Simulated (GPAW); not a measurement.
# Li K ELNES/XANES of LiAl3 (Pm-3m) from DFT, part 2 of 2

Aim: the near-edge shape at the Li K edge of LiAl3 (Pm-3m), and what the core hole does to it.

GPAW 26.7.0; X-ray absorption from dipole matrix elements to empty bands, plane-wave PAW LDA.

So far. Step 6 (Spectrum with FCH, Li atom 4): The scaled spectrum changes by 5 % r.m.s. The highest intensity below 16 eV goes from 6.3 eV (1.74) to 6.5 eV (1.74). Step 7 (Spectrum with HCH, Li atom 4): The scaled spectrum changes by 29 % r.m.s. A shift of +1.4 eV leaves 17 %. Another feature, at 15.5 eV (1.38), becomes the highest below 16 eV; the one at 6.3 eV (1.74) is now at 7.4 eV (1.36).

## 9. Spectrum with XCH, Li atom 4

A smaller cell brings the holes closer; here they are 4.0 Å apart.

Changed against the first core-hole run: supercell atoms from 8 to 4.

The input, xas.py:

```python
import numpy as np
from ase import Atoms
from ase.parallel import parprint, paropen
from gpaw import GPAW, PW, FermiDirac, Mixer, MixerDif, setup_paths
from gpaw.test import gen
setup_paths.insert(0, '.')
gen('Li', name='fch1s', xcname='LDA', corehole=(1, 0, 1), write_xml=True)
from gpaw.mpi import world
world.barrier()

atoms = Atoms('Al3Li',
    cell=[[3.995837, 0, 0],
     [0, 3.995837, 0],
     [0, 0, 3.995837]],
    scaled_positions=[[0, 0.5, 0.5],
     [0.5, 0, 0.5],
     [0.5, 0.5, 0],
     [0, 0, 0]],
    pbc=True)
atoms.calc = calc = GPAW(legacy_gpaw=True, mode=PW(500, force_complex_dtype=True), xc='LDA', setups={3: 'fch1s'},
    kpts={'size': (6, 6, 6), 'gamma': True}, occupations=FermiDirac(0.1),
    charge=-1, mixer=Mixer(0.1, 5, 50), maxiter=150,
    convergence={'density': 0.0001, 'eigenstates': 1e-6}, txt='scf.txt')
energy = atoms.get_potential_energy() + calc.get_reference_energy()
ef = calc.get_fermi_level()
out = dict(energy=energy, fermi=ef, forces=atoms.get_forces().tolist())
parprint(f'all-electron energy {energy:.4f} eV, Fermi level {ef:.4f} eV')
ev = np.array([[calc.get_eigenvalues(k, s) for k in range(len(calc.get_ibz_k_points()))] for s in range(calc.get_number_of_spins())])
out['homo'], out['lumo'], out['counts'] = ev[ev < ef].max(), ev[ev > ef].min(), sorted(set((ev < ef).sum((0, 2)).tolist()))
out['filled'] = (ev[:, 0] < ef).sum(1).tolist()

from ase.units import Ha
from gpaw.xas import dipole_matrix_elements
nb = int(calc.get_number_of_electrons() / 2) + 41
top, nb = nb, nb + 8 + nb // 12
nscf = calc.fixed_density(kpts={'size': (8, 8, 8), 'gamma': True}, nbands=nb,
    convergence={'bands': top, 'eigenstates': 5e-3}, maxiter=60, txt='nscf.txt')
cell = atoms.cell.array
ops = [cell.T @ U.T @ np.linalg.inv(cell.T) for U in nscf.wfs.kd.symmetry.op_scc]
E = np.arange(-6, 34, 0.1)
fwhm = np.interp(E, [4, 25], [0.9, 3.5])
Y, X, zero, highest = 0, 0, 1e9, 1e9
for spin in range(nscf.get_number_of_spins()):
    wfs = nscf.wfs
    mine = wfs.bd.get_slice()  # this rank's bands
    A = dipole_matrix_elements(wfs.setups[3])
    eps = np.zeros((wfs.kd.nibzkpts, nb))
    d = np.zeros((3, A.shape[1], wfs.kd.nibzkpts, nb), complex)
    for kpt in wfs.kpt_u:
        if kpt.s == spin and 3 in kpt.P_ani:
            eps[kpt.k, mine] = kpt.eps_n * Ha
            d[:, :, kpt.k, mine] = (kpt.weight * wfs.nspins / 2) ** 0.5 * np.inner(A, kpt.P_ani[3])
    world.sum(eps)
    world.sum(d)
    T = np.einsum('amkn,bmkn->abkn', d, d.conj()).real
    T = sum(np.einsum('ai,ijkn,bj->abkn', R, T, R) for R in ops) / len(ops)
    empty = eps > ef
    zero, highest = min(zero, eps[empty].min()), min(highest, eps[:, top - 1].min())
    lines = [(eps, T, empty)] if spin == 0 else lines + [(eps, T, empty)]
for eps, T, empty in lines:
    f = np.einsum('aakn->akn', T).reshape(3, -1)
    x = eps.ravel() - zero
    w = np.interp(x, E, fwhm) / 2.35482
    g = np.exp(-0.5 * ((E[:, None] - x) / w) ** 2) / (w * (2 * np.pi) ** 0.5)
    Y = Y + (f * empty.ravel()) @ g.T
    X = X + (f * ~empty.ravel()) @ g.T
out.update(E=E.round(2).tolist(), xas=Y.tolist(), xes=X.tolist(), zero=zero, valid=highest - zero, nk=len(eps), nb=nb)
for i in range(0, len(E), 10):
    parprint(f'{E[i]:7.2f}', *(f'{v:10.3e}' for v in Y[:, i]))
import json
with paropen('out.json', 'w') as f:
    json.dump(out, f)
```

Launch:

```
OMP_NUM_THREADS=1 mpirun -n 4 gpaw python xas.py
```

The job ended after 8.9 s (4 MPI ranks of Intel Xeon Platinum 8488C (Sapphire Rapids), shared host; peak memory 0.21 GiB; 35 s of CPU time).

These settings depart from the first run's and aren't meant as converged.

Against the first run the r.m.s. difference is 15 %. Another feature, at 7.9 eV (1.67), becomes the highest below 16 eV; the one at 6.3 eV is gone.

| E (eV) | first run | this run |
| --- | --- | --- |
| -2.0 | 0.00 | 0.00 |
| -0.5 | 0.11 | 0.09 |
| 1.0 | 0.82 | 0.88 |
| 2.5 | 0.80 | 0.75 |
| 4.0 | 0.97 | 1.01 |
| 5.5 | 1.46 | 1.36 |
| 7.0 | 1.57 | 1.65 |
| 8.5 | 1.14 | 1.56 |
| 10.0 | 0.89 | 0.78 |
| 11.5 | 0.93 | 0.94 |
| 13.0 | 1.26 | 1.10 |
| 14.5 | 1.24 | 1.06 |
| 16.0 | 0.90 | 1.08 |
| 17.5 | 0.67 | 0.80 |
| 19.0 | 0.50 | 0.46 |
| 20.5 | 0.34 | 0.33 |
| 22.0 | 0.31 | 0.34 |
| 23.5 | 0.33 | 0.35 |
| 25.0 | 0.32 | 0.32 |
| 26.5 | 0.30 | 0.30 |
| 28.0 | 0.30 | 0.29 |
| 29.5 | 0.40 | 0.40 |

## 10. What the core hole does

Both curves are counted from their own zero, so only the shift of weight within the empty states shows.

| E (eV) | no hole | XCH |
| --- | --- | --- |
| -2.0 | 0.00 | 0.00 |
| -1.0 | 0.00 | 0.00 |
| 0.0 | 0.20 | 0.53 |
| 1.0 | 0.35 | 0.82 |
| 2.0 | 0.51 | 0.72 |
| 3.0 | 0.56 | 0.81 |
| 4.0 | 0.67 | 0.97 |
| 5.0 | 0.67 | 1.24 |
| 6.0 | 0.63 | 1.70 |
| 7.0 | 0.99 | 1.57 |
| 8.0 | 1.05 | 1.25 |
| 9.0 | 1.10 | 1.08 |
| 10.0 | 1.29 | 0.89 |
| 11.0 | 1.06 | 0.86 |
| 12.0 | 0.97 | 1.02 |
| 13.0 | 1.16 | 1.26 |
| 14.0 | 1.22 | 1.32 |
| 15.0 | 1.29 | 1.12 |
| 16.0 | 1.45 | 0.90 |
| 17.0 | 1.55 | 0.73 |
| 18.0 | 1.48 | 0.62 |
| 19.0 | 1.31 | 0.50 |
| 20.0 | 1.05 | 0.38 |
| 21.0 | 0.76 | 0.32 |
| 22.0 | 0.56 | 0.31 |
| 23.0 | 0.46 | 0.32 |
| 24.0 | 0.41 | 0.33 |
| 25.0 | 0.39 | 0.32 |
| 26.0 | 0.36 | 0.31 |
| 27.0 | 0.32 | 0.30 |
| 28.0 | 0.29 | 0.30 |
| 29.0 | 0.26 | 0.35 |
| 30.0 | 0.25 | 0.47 |

With each curve scaled to its own mean, the area from −2 to 6 eV with the hole is 5.9 against 3.3, and the centre of weight from −1 to 20 eV moves by -2.4 eV: the hole pulls the absorber's empty states down.

## 11. Summary of results

```json
{"absorber and edge": "Li K, atom 4 of the ground-state input (counted from 1)", "surroundings": "12 Al at 2.83 Å (cuboctahedral, site symmetry m-3m)", "highest intensity below 16 eV": "6.3 eV above the zero, height 1.74", "photon energy of the zero, with the added terms": "53.5 eV (raw 56.8 eV; LDA puts this hole about 1 eV below PBE, itself good to a few eV)"}
```

What this shows: The Li K edge of atom 4, with 12 Al at 2.83 Å (cuboctahedral, site symmetry m-3m), has its highest intensity of the first 16 eV at 6.3 eV above the zero, near 60 eV in photon energy (LDA puts this hole about 1 eV below PBE, itself good to a few eV), 1.7 times the mean level of the first 20 eV (Gaussian full width 0.9 eV up to 4 eV, rising linearly to 3.5 eV at 25 eV). With each curve scaled to its own mean, the area from −2 to 6 eV with the hole is 5.9 against 3.3, and the centre of weight from −1 to 20 eV moves by -2.4 eV: the hole pulls the absorber's empty states down. Changing the core hole to FCH alters the shape by 5 % r.m.s., so the result is insensitive to this choice. Changing the core hole from full to half alters the shape by 29 % r.m.s., so the choice matters here. A cell with holes 4.0 Å apart changes the curve by 15 % r.m.s. (13 % after the best shift). The holes are only 5.7 Å apart, so the shape is probably not converged with cell size; no larger cell was run here. Lifetime broadening is put in by hand, and intensities beyond about 20 eV depend on it and on the partial waves; weight that the partial waves miss at high energy is lost. The structure is a computed Materials Project entry and may be a hypothetical form.

[Logs are printed without paths, hosts, clocks, repeated set-up lines and the standing remarks that a program may print on its own settings, such as how far it seeks lower states.]

[Hosts, paths, dates, database ids (printed as entryN), source tags and the programs' standing remarks are cut or masked in the printed files.]

[Lists of maxima count a maximum above −3 eV only where it reaches 4 % of the highest in the window and stands out from its surroundings by 2 % of it (1.5 % where it reaches 55 %); shoulders and weaker maxima are passed over, and of the rest the first, up to two pre-edge ones and the few strongest are named.]
